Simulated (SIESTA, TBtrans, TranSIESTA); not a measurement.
# Transport through point contact of two Pt(111) tips, apexes (Pt and Pt) 2.81 Å apart as built, 3 x 3 cell (relaxed at zero bias, lead layers held), part 3 of 4

The experiment to be met: the conductance histogram of clean platinum break junctions at 4.2 K has a large peak at 1.4 to 1.8 G0, from contacts of one atom (Measurement of the conductance of a hydrogen molecule (2002), arXiv cond-mat/0208407). Aim: how much does the transmission of point contact of two Pt(111) tips, apexes (Pt and Pt) 2.81 Å apart as built, 3 x 3 cell (relaxed at zero bias, lead layers held) hang on the level of theory, and what does each level cost? The current runs along the third cell vector; the first and last atoms are layers of the leads.

SIESTA 5.4.2, TBtrans 5.4.2 and TranSIESTA 5.4.2; PBE, numerical atomic orbitals (SZP), PseudoDojo norm-conserving files converted to PSML; other levels are named step by step (the session's first sound run).

So far, transmission at the Fermi level: step 5 (transmission at zero bias, case PBE, SZP, periodic) 2.17. Also open channels of the lead: step 5 16.2.

### Step 7. T(E) at 0 V, case basis SZ

This step: PBE, numerical atomic orbitals (SZ), PseudoDojo norm-conserving files converted to PSML; Hamiltonian of the periodic cell between leads' self-energies (TBtrans 5.4.2).

TBT.fdf reads:

```
TS.Voltage 0 eV
TBT.HS DEV.TSHS
%block TBT.k
  4 0 0 0.0
  0 4 0 0.0
  0 0 1 0.0
%endblock TBT.k
%block TBT.Contour.line
  from -1.02 eV to 1.02 eV
  delta 0.04 eV
  method mid-rule
%endblock TBT.Contour.line
TBT.T.Bulk true
TBT.DOS.Gf true
TBT.T.Eig 5
TBT.Elecs.Eta 0.0001 eV
%include DEV.fdf
```

Command:

```
> OMP_NUM_THREADS=1 mpirun -n 8 tbtrans TBT.fdf > sz.tbt0.out
```

The log of the run:

```text
[set-up: chosen lines alone; mixer, timer, moment and ruler lines and repeats of a warning are left out throughout]
                           *  WELCOME TO TBtrans  *
reinit: Reading from file TBT.fdf
reinit: System Label: DEV
tbt: Number of transport k-points = 10
tbt: Electronic temperature (reference)             =  300.0000 K
tbt: No applied bias
tbt:           >> Electrodes <<
tbt: >> Left
tbt:   Chemical shift                               =    0.000000 eV
tbt:   Electronic temperature                       =  300.000000 K
[...]
tbt:   Electronic temperature                       =  300.000000 K
tbt:   Electrode self-energy imaginary Eta          =  0.1000E-03 eV
ts:              >> TBtrans contour <<
 Left principal cell is perfect!
 Right principal cell is perfect!
Region (17): [A]-device
  [ 28 -- 44 ]
  [ 1 -- 27 ]
  [ 28 -- 31 ]
  [ 45 -- 71 ]
  [ 33 -- 44 ]
Region (3): [TRI] device region
tbt: [memory] sum of electrode and sparse: 15.845 MB
tbt: Estimated file size of DEV.TBT.nc: 1.406 MB
[...]
Currents (ensure entire Fermi function window):
Left -> Right, V [V] / I [A]:  0.00000     V /  0.00000     A
Left -> Right, V [V] / P [W]:  0.00000     V /  0.00000     W
```

The job ended after 2.4 min (8 MPI ranks of Arm Neoverse V1, shared host; peak memory 0.57 GiB).

One spin. Table of transmission by energy, zero at the Fermi level:

```
energy (eV)  transmission
     -1.000          1.42
     -0.920          1.95
     -0.880          1.93
     -0.800          1.69
     -0.720          1.33
     -0.640          1.00
     -0.600          1.00
     -0.520         0.951
     -0.440          1.03
     -0.360         0.952
     -0.320         0.977
     -0.240          1.09
     -0.160          1.47
     -0.120          1.91
     -0.040          2.25
      0.000          2.14
      0.040          1.89
      0.120          1.09
      0.160         0.948
      0.240         0.889
      0.320         0.844
      0.360         0.820
      0.440         0.783
      0.520         0.764
      0.600         0.744
      0.640         0.744
      0.720         0.767
      0.800         0.838
      0.880         0.861
      0.920         0.865
      1.000         0.868
```

The conductance is 2.05 G0, 8.8 % under that of the case PBE, SZP, periodic. The largest eigenchannels at the Fermi level pass 0.88, 0.77 and 0.48 (means over the transverse mesh).

### Step 8. Self-consistent junction, 0 V, case basis DZP

This step: PBE, numerical atomic orbitals (DZP), PseudoDojo norm-conserving files converted to PSML; periodic run of the junction (SIESTA 5.4.2).

Changed here: basis DZP. A smaller basis is cheaper as a rule and a larger one more complete; the conductance shows what that is worth. The electrode was run again at this level first.

DEV.fdf reads:

```
SystemLabel DEV
NumberOfAtoms 71
NumberOfSpecies 1
%block ChemicalSpeciesLabel
  1 78 Pt
%endblock ChemicalSpeciesLabel
LatticeConstant 1.0 Ang
%block LatticeVectors
  8.421642 0.000000 0.000000
  4.210821 7.293356 0.000000
  0.000000 0.000000 25.501598
%endblock LatticeVectors
AtomicCoordinatesFormat Ang
%block AtomicCoordinatesAndAtomicSpecies
  0.000000 0.000000 1.146040 1
  1.403607 2.431119 1.146040 1
  2.807214 4.862237 1.146040 1
  2.807214 0.000000 1.146040 1
  4.210821 2.431119 1.146040 1
  5.614428 4.862237 1.146040 1
  5.614428 0.000000 1.146040 1
  7.018035 2.431119 1.146040 1
  8.421642 4.862237 1.146040 1
  1.403607 0.810373 3.438121 1
  2.807214 3.241491 3.438121 1
  4.210821 5.672610 3.438121 1
  4.210821 0.810373 3.438121 1
  5.614428 3.241491 3.438121 1
  7.018035 5.672610 3.438121 1
  7.018035 0.810373 3.438121 1
  8.421642 3.241491 3.438121 1
  9.825249 5.672610 3.438121 1
  2.807214 1.620746 5.730201 1
  4.210821 4.051864 5.730201 1
  5.614428 6.482983 5.730201 1
  5.614428 1.620746 5.730201 1
  7.018035 4.051864 5.730201 1
  8.421642 6.482983 5.730201 1
  8.421642 1.620746 5.730201 1
  9.825249 4.051864 5.730201 1
  11.228856 6.482983 5.730201 1
  4.249323 2.453377 7.904067 1
  5.615245 4.813647 7.904956 1
  6.976360 2.456121 7.904955 1
  5.613764 3.241108 10.046715 1
  5.615974 3.242383 13.148321 1
  4.254378 2.456266 15.286431 1
  5.615515 4.810929 15.288891 1
  6.974144 2.457714 15.288891 1
  2.807214 1.620746 17.479316 1
  4.210821 4.051864 17.479316 1
  5.614428 6.482983 17.479316 1
  5.614428 1.620746 17.479316 1
  7.018035 4.051864 17.479316 1
  8.421642 6.482983 17.479316 1
  8.421642 1.620746 17.479316 1
  9.825249 4.051864 17.479316 1
  11.228856 6.482983 17.479316 1
  0.000000 0.000000 19.771396 1
  1.403607 2.431119 19.771396 1
  2.807214 4.862237 19.771396 1
  2.807214 0.000000 19.771396 1
  4.210821 2.431119 19.771396 1
  5.614428 4.862237 19.771396 1
  5.614428 0.000000 19.771396 1
  7.018035 2.431119 19.771396 1
  8.421642 4.862237 19.771396 1
  1.403607 0.810373 22.063477 1
  2.807214 3.241491 22.063477 1
  4.210821 5.672610 22.063477 1
  4.210821 0.810373 22.063477 1
  5.614428 3.241491 22.063477 1
  7.018035 5.672610 22.063477 1
  7.018035 0.810373 22.063477 1
  8.421642 3.241491 22.063477 1
  9.825249 5.672610 22.063477 1
  2.807214 1.620746 24.355557 1
  4.210821 4.051864 24.355557 1
  5.614428 6.482983 24.355557 1
  5.614428 1.620746 24.355557 1
  7.018035 4.051864 24.355557 1
  8.421642 6.482983 24.355557 1
  8.421642 1.620746 24.355557 1
  9.825249 4.051864 24.355557 1
  11.228856 6.482983 24.355557 1
%endblock AtomicCoordinatesAndAtomicSpecies
XC.Functional GGA
XC.Authors PBE
PAO.BasisSize DZP
PAO.EnergyShift 0.01 Ry
PAO.SplitNorm 0.15
Mesh.Cutoff 300 Ry
ElectronicTemperature 300 K
Spin non-polarized
MaxSCFIterations 200
SCF.MustConverge true
SCF.DM.Tolerance 0.0001
SCF.H.Tolerance 0.001 eV
SCF.Mixer.Method Pulay
SCF.Mixer.Weight 0.05
SCF.Mixer.History 10
WriteMullikenPop 1
%block kgrid.MonkhorstPack
  4 0 0 0.0
  0 4 0 0.0
  0 0 2 0.0
%endblock kgrid.MonkhorstPack
%block TS.Elecs
  Left
  Right
%endblock TS.Elecs
%block TS.Elec.Left
  HS ELEC.TSHS
  chemical-potential Left
  semi-inf-direction -A3
  electrode-position 1
  bulk false
  Eta 0.0001 eV
  Out-of-core true
  tbt.Out-of-core false
%endblock TS.Elec.Left
%block TS.Elec.Right
  HS ELEC.TSHS
  chemical-potential Right
  semi-inf-direction +A3
  electrode-position end -1
  bulk false
  Eta 0.0001 eV
  Out-of-core true
  tbt.Out-of-core false
%endblock TS.Elec.Right
%block TS.ChemPots
  Left
  Right
%endblock TS.ChemPots
%block TS.ChemPot.Left
  mu V/2
  contour.eq
    begin
      C-Left
      T-Left
    end
%endblock TS.ChemPot.Left
%block TS.Contour.C-Left
  part circle
  from -120.0 eV + V/2 to -10 kT + V/2
  points 40
  method g-legendre
%endblock TS.Contour.C-Left
%block TS.Contour.T-Left
  part tail
  from prev to inf
  points 10
  method g-fermi
%endblock TS.Contour.T-Left
%block TS.ChemPot.Right
  mu -V/2
  contour.eq
    begin
      C-Right
      T-Right
    end
%endblock TS.ChemPot.Right
%block TS.Contour.C-Right
  part circle
  from -120.0 eV - V/2 to -10 kT - V/2
  points 40
  method g-legendre
%endblock TS.Contour.C-Right
%block TS.Contour.T-Right
  part tail
  from prev to inf
  points 10
  method g-fermi
%endblock TS.Contour.T-Right
TS.Elecs.Neglect.Principal true
TS.Contours.Eq.Pole 2.5 eV
%block TS.Contours.nEq
  neq
%endblock TS.Contours.nEq
%block TS.Contour.nEq.neq
  part line
  from -|V|/2 - 5 kT to |V|/2 + 5 kT
  delta 0.02 eV
  method mid-rule
%endblock TS.Contour.nEq.neq
SaveElectrostaticPotential true
DM.UseSaveDM true
SolutionMethod diagon
TS.HS.Save true
```

Command:

```
> OMP_NUM_THREADS=1 mpirun -n 8 siesta DEV.fdf > dzp.scf0.out
```

The log of the run:

```text
[...]
initatomlists: Number of atoms, orbitals, and projectors:     71  1349  2272
siesta: k-grid: Number of k-points = 23
Attempting to read DM from file... Failed...
InitMesh: MESH = 80 x 80 x 270 = 1728000
[...]
iscf     Eharris(eV)        E_KS(eV)     FreeEng(eV)     dDmax    Ef(eV) dHmax(eV)
[...]
scf:   29  -252201.274532  -252201.274506  -252201.635130  0.000104 -2.960624  0.002448
   scf:   30  -252201.274455  -252201.274481  -252201.635130  0.000074 -2.961022  0.001235
   scf:   31  -252201.274495  -252201.274488  -252201.635131  0.000043 -2.961106  0.001261
   scf:   32  -252201.274490  -252201.274489  -252201.635131  0.000023 -2.961184  0.000673
[...]
SCF Convergence by DM+H criterion
max |DM_out - DM_in|         :     0.0000228416
max |H_out - H_in|      (eV) :     0.0006733199
SCF cycle converged after 32 iterations
siesta:         Total = -252201.274489
siesta:         Fermi =      -2.961184
dhscf: Vacuum level (max, mean) =    2.143054    1.960230 eV
Job completed
```

Run time: 23 min. Hardware: 8 MPI ranks; peak memory 2.3 GiB.

The largest force on an atom between the electrode layers is 0.78 eV/Å; atoms there that the relaxation held count too.

### Step 9. Transmission at zero bias, case basis DZP

This step: PBE, numerical atomic orbitals (DZP), PseudoDojo norm-conserving files converted to PSML; Hamiltonian of the periodic cell between leads' self-energies (TBtrans 5.4.2).

TBT.fdf is that of step 7.

Command:

```
> OMP_NUM_THREADS=1 mpirun -n 8 tbtrans TBT.fdf > dzp.tbt0.out
```

The log of the run:

```text
[set-up: chosen lines alone; mixer, timer, moment and ruler lines and repeats of a warning are left out throughout]
                           *  WELCOME TO TBtrans  *
reinit: Reading from file TBT.fdf
reinit: System Label: DEV
tbt: Number of transport k-points = 10
tbt: Electronic temperature (reference)             =  300.0000 K
tbt: No applied bias
tbt:           >> Electrodes <<
tbt: >> Left
tbt:   Chemical shift                               =    0.000000 eV
tbt:   Electronic temperature                       =  300.000000 K
[...]
tbt:   Electronic temperature                       =  300.000000 K
tbt:   Electrode self-energy imaginary Eta          =  0.1000E-03 eV
ts:              >> TBtrans contour <<
 Left principal cell is perfect!
 Right principal cell is perfect!
Region (17): [A]-device
  [ 28 -- 44 ]
  [ 1 -- 27 ]
  [ 28 -- 31 ]
  [ 45 -- 71 ]
  [ 33 -- 44 ]
Region (3): [TRI] device region
tbt: [memory] sum of electrode and sparse: 58.733 MB
tbt: Estimated file size of DEV.TBT.nc: 2.653 MB
[...]
Currents (ensure entire Fermi function window):
Left -> Right, V [V] / I [A]:  0.00000     V /  0.00000     A
Left -> Right, V [V] / P [W]:  0.00000     V /  0.00000     W
```

The job ended after 16 min (8 MPI ranks; peak memory 1.3 GiB).

One spin. The transmission by energy, zero at the Fermi level:

```
energy (eV)  transmission
     -1.000          1.01
     -0.920          1.11
     -0.800          1.44
     -0.720          1.87
     -0.600          1.17
     -0.520          1.00
     -0.440          1.03
     -0.320          1.34
     -0.240          1.82
     -0.160          2.18
     -0.080          2.51
     -0.040          2.38
      0.000          2.22
      0.040          2.21
      0.160          1.29
      0.240          1.13
      0.320          1.05
      0.440          1.02
      0.520         0.998
      0.600         0.991
      0.720          1.00
      0.800         0.993
      0.920         0.990
      1.000         0.993
```

The conductance is 2.26 G0, within 0.5 % of that of the case PBE, SZP, periodic. The largest eigenchannels at the Fermi level pass 0.98, 0.73 and 0.51 (means over the transverse mesh).

### Step 10. The junction at zero bias, case functional LDA

This step: LDA, numerical atomic orbitals (SZP), PseudoDojo norm-conserving files converted to PSML; periodic run of the junction (SIESTA 5.4.2).

Changed here: functional LDA. The functional moves the levels of the channel against the Fermi level. The electrode was run again at this level first.

Changes to DEV.fdf since step 8:

```diff
@@ -86,5 +86,5 @@
 %endblock AtomicCoordinatesAndAtomicSpecies
-XC.Functional GGA
-XC.Authors PBE
-PAO.BasisSize DZP
+XC.Functional LDA
+XC.Authors PW92
+PAO.BasisSize SZP
 PAO.EnergyShift 0.01 Ry
```

Command:

```
> OMP_NUM_THREADS=1 mpirun -n 8 siesta DEV.fdf > lda.scf0.out
```

The log of the run:

```text
[...]
initatomlists: Number of atoms, orbitals, and projectors:     71   923  2272
siesta: k-grid: Number of k-points = 23
Attempting to read DM from file... Failed...
InitMesh: MESH = 80 x 80 x 270 = 1728000
[...]
iscf     Eharris(eV)        E_KS(eV)     FreeEng(eV)     dDmax    Ef(eV) dHmax(eV)
[...]
scf:   29  -252360.191159  -252360.191173  -252360.552264  0.000044 -3.311422  0.002536
   scf:   30  -252360.191166  -252360.191170  -252360.552265  0.000016 -3.311445  0.001780
   scf:   31  -252360.191138  -252360.191154  -252360.552266  0.000035 -3.311491  0.001164
   scf:   32  -252360.191155  -252360.191154  -252360.552266  0.000009 -3.311510  0.000679
[...]
SCF Convergence by DM+H criterion
max |DM_out - DM_in|         :     0.0000089119
max |H_out - H_in|      (eV) :     0.0006792665
SCF cycle converged after 32 iterations
siesta:         Total = -252360.191154
siesta:         Fermi =      -3.311510
dhscf: Vacuum level (max, mean) =    1.946338    1.712384 eV
Job completed
```

Run time: 9.3 min. Hardware: 8 MPI ranks; peak memory 1.9 GiB.

The largest force on an atom between the electrode layers is 1.0 eV/Å; atoms there that the relaxation held count too.

### Step 11. Transmission at zero bias, case functional LDA

This step: LDA, numerical atomic orbitals (SZP), PseudoDojo norm-conserving files converted to PSML; Hamiltonian of the periodic cell between leads' self-energies (TBtrans 5.4.2).

TBT.fdf is that of step 9.

Command:

```
> OMP_NUM_THREADS=1 mpirun -n 8 tbtrans TBT.fdf > lda.tbt0.out
```

The log of the run:

```text
[set-up: chosen lines alone; mixer, timer, moment and ruler lines and repeats of a warning are left out throughout]
                           *  WELCOME TO TBtrans  *
reinit: Reading from file TBT.fdf
reinit: System Label: DEV
tbt: Number of transport k-points = 10
tbt: Electronic temperature (reference)             =  300.0000 K
tbt: No applied bias
tbt:           >> Electrodes <<
tbt: >> Left
tbt:   Chemical shift                               =    0.000000 eV
tbt:   Electronic temperature                       =  300.000000 K
[...]
tbt:   Electronic temperature                       =  300.000000 K
tbt:   Electrode self-energy imaginary Eta          =  0.1000E-03 eV
ts:              >> TBtrans contour <<
 Left principal cell is perfect!
 Right principal cell is perfect!
Region (17): [A]-device
  [ 28 -- 44 ]
  [ 1 -- 27 ]
  [ 28 -- 31 ]
  [ 45 -- 71 ]
  [ 33 -- 44 ]
Region (3): [TRI] device region
tbt: [memory] sum of electrode and sparse: 31.198 MB
tbt: Estimated file size of DEV.TBT.nc: 1.822 MB
[...]
Currents (ensure entire Fermi function window):
Left -> Right, V [V] / I [A]:  0.00000     V /  0.00000     A
Left -> Right, V [V] / P [W]:  0.00000     V /  0.00000     W
```

Wall time 5.1 min (8 MPI ranks); peak memory 0.82 GiB.

One spin. The transmission by energy, zero at the Fermi level:

```
energy (eV)  transmission
     -1.000          1.17
     -0.920          1.20
     -0.880          1.16
     -0.800          1.41
     -0.720          2.02
     -0.640          1.49
     -0.600          1.32
     -0.520          1.06
     -0.440          1.07
     -0.360          1.19
     -0.320          1.40
     -0.240          1.92
     -0.160          2.30
     -0.120          2.48
     -0.080          2.58
     -0.040          2.39
      0.000          2.16
      0.040          2.25
      0.120          1.60
      0.160          1.34
      0.240          1.13
      0.320          1.05
      0.360          1.03
      0.440          1.00
      0.520         0.991
      0.600         0.989
      0.640          1.01
      0.720         0.996
      0.800         0.986
      0.880         0.983
      0.920         0.983
      1.000         0.988
```

The conductance is 2.26 G0, within 0.5 % of that of the case PBE, SZP, periodic. The largest eigenchannels at the Fermi level pass 0.98, 0.72 and 0.46 (means over the transverse mesh).

### Step 12. T(E) at 0 V, case transverse k mesh 1×1

This step: PBE, numerical atomic orbitals (SZP), PseudoDojo norm-conserving files converted to PSML; Hamiltonian of the periodic cell between leads' self-energies (TBtrans 5.4.2).

Changed here: transverse k mesh 1×1. Tunnelling and scattering vary across the zone, so the transverse mesh is tested.

Changes to TBT.fdf since step 11:

```diff
@@ -3,4 +3,4 @@
 %block TBT.k
-  4 0 0 0.0
-  0 4 0 0.0
+  1 0 0 0.0
+  0 1 0 0.0
   0 0 1 0.0
```

Command:

```
> OMP_NUM_THREADS=1 mpirun -n 8 tbtrans TBT.fdf > gamma.tbt0.out
```

The log of the run:

```text
[set-up: chosen lines alone; mixer, timer, moment and ruler lines and repeats of a warning are left out throughout]
                           *  WELCOME TO TBtrans  *
reinit: Reading from file TBT.fdf
reinit: System Label: DEV
tbt: Number of transport k-points = 1
tbt: Electronic temperature (reference)             =  300.0000 K
tbt: No applied bias
tbt:           >> Electrodes <<
tbt: >> Left
tbt:   Chemical shift                               =    0.000000 eV
tbt:   Electronic temperature                       =  300.000000 K
[...]
tbt:   Electronic temperature                       =  300.000000 K
tbt:   Electrode self-energy imaginary Eta          =  0.1000E-03 eV
ts:              >> TBtrans contour <<
 Left principal cell is perfect!
 Right principal cell is perfect!
Region (17): [A]-device
  [ 28 -- 44 ]
  [ 1 -- 27 ]
  [ 28 -- 31 ]
  [ 45 -- 71 ]
  [ 33 -- 44 ]
Region (3): [TRI] device region
tbt: [memory] sum of electrode and sparse: 31.201 MB
tbt: Estimated file size of DEV.TBT.nc: 195.707 kB
[...]
Currents (ensure entire Fermi function window):
Left -> Right, V [V] / I [A]:  0.00000     V /  0.00000     A
Left -> Right, V [V] / P [W]:  0.00000     V /  0.00000     W
```

Elapsed: 32 s, on 8 MPI ranks; peak memory 0.82 GiB.

One spin. The transmission by energy, zero at the Fermi level:

```
energy (eV)  transmission
     -1.000         0.636
     -0.920          1.19
     -0.800          2.72
     -0.720          1.54
     -0.600          1.05
     -0.520          1.01
     -0.440          1.07
     -0.320          1.44
     -0.240          1.70
     -0.160          2.25
     -0.080          2.93
     -0.040          2.79
      0.000          2.51
      0.040          1.32
      0.120          2.16
      0.160          1.13
      0.240         0.475
      0.320         0.720
      0.440          1.05
      0.520          1.01
      0.600         0.908
      0.720         0.782
      0.800         0.723
      0.920         0.664
      1.000         0.641
```

The conductance is 2.22 G0, 1.5 % under that of the case PBE, SZP, periodic. That is a thermal mean; T at the Fermi level itself gives 2.51 G0, and T(E) is not smooth near it. The largest eigenchannels at the Fermi level pass 0.90, 0.89 and 0.72.

[end of part 3 of 4]

[Logs are printed without paths, hosts, clocks, repeated set-up lines and the standing remarks that a program may print on its own settings, such as how far it seeks lower states.]

[Hosts, paths, dates, database ids (printed as entryN), source tags and the programs' standing remarks are cut or masked in the printed files.]

[The hand estimate by Mott's formula is printed only where it lies within 25 % of the full integral.]
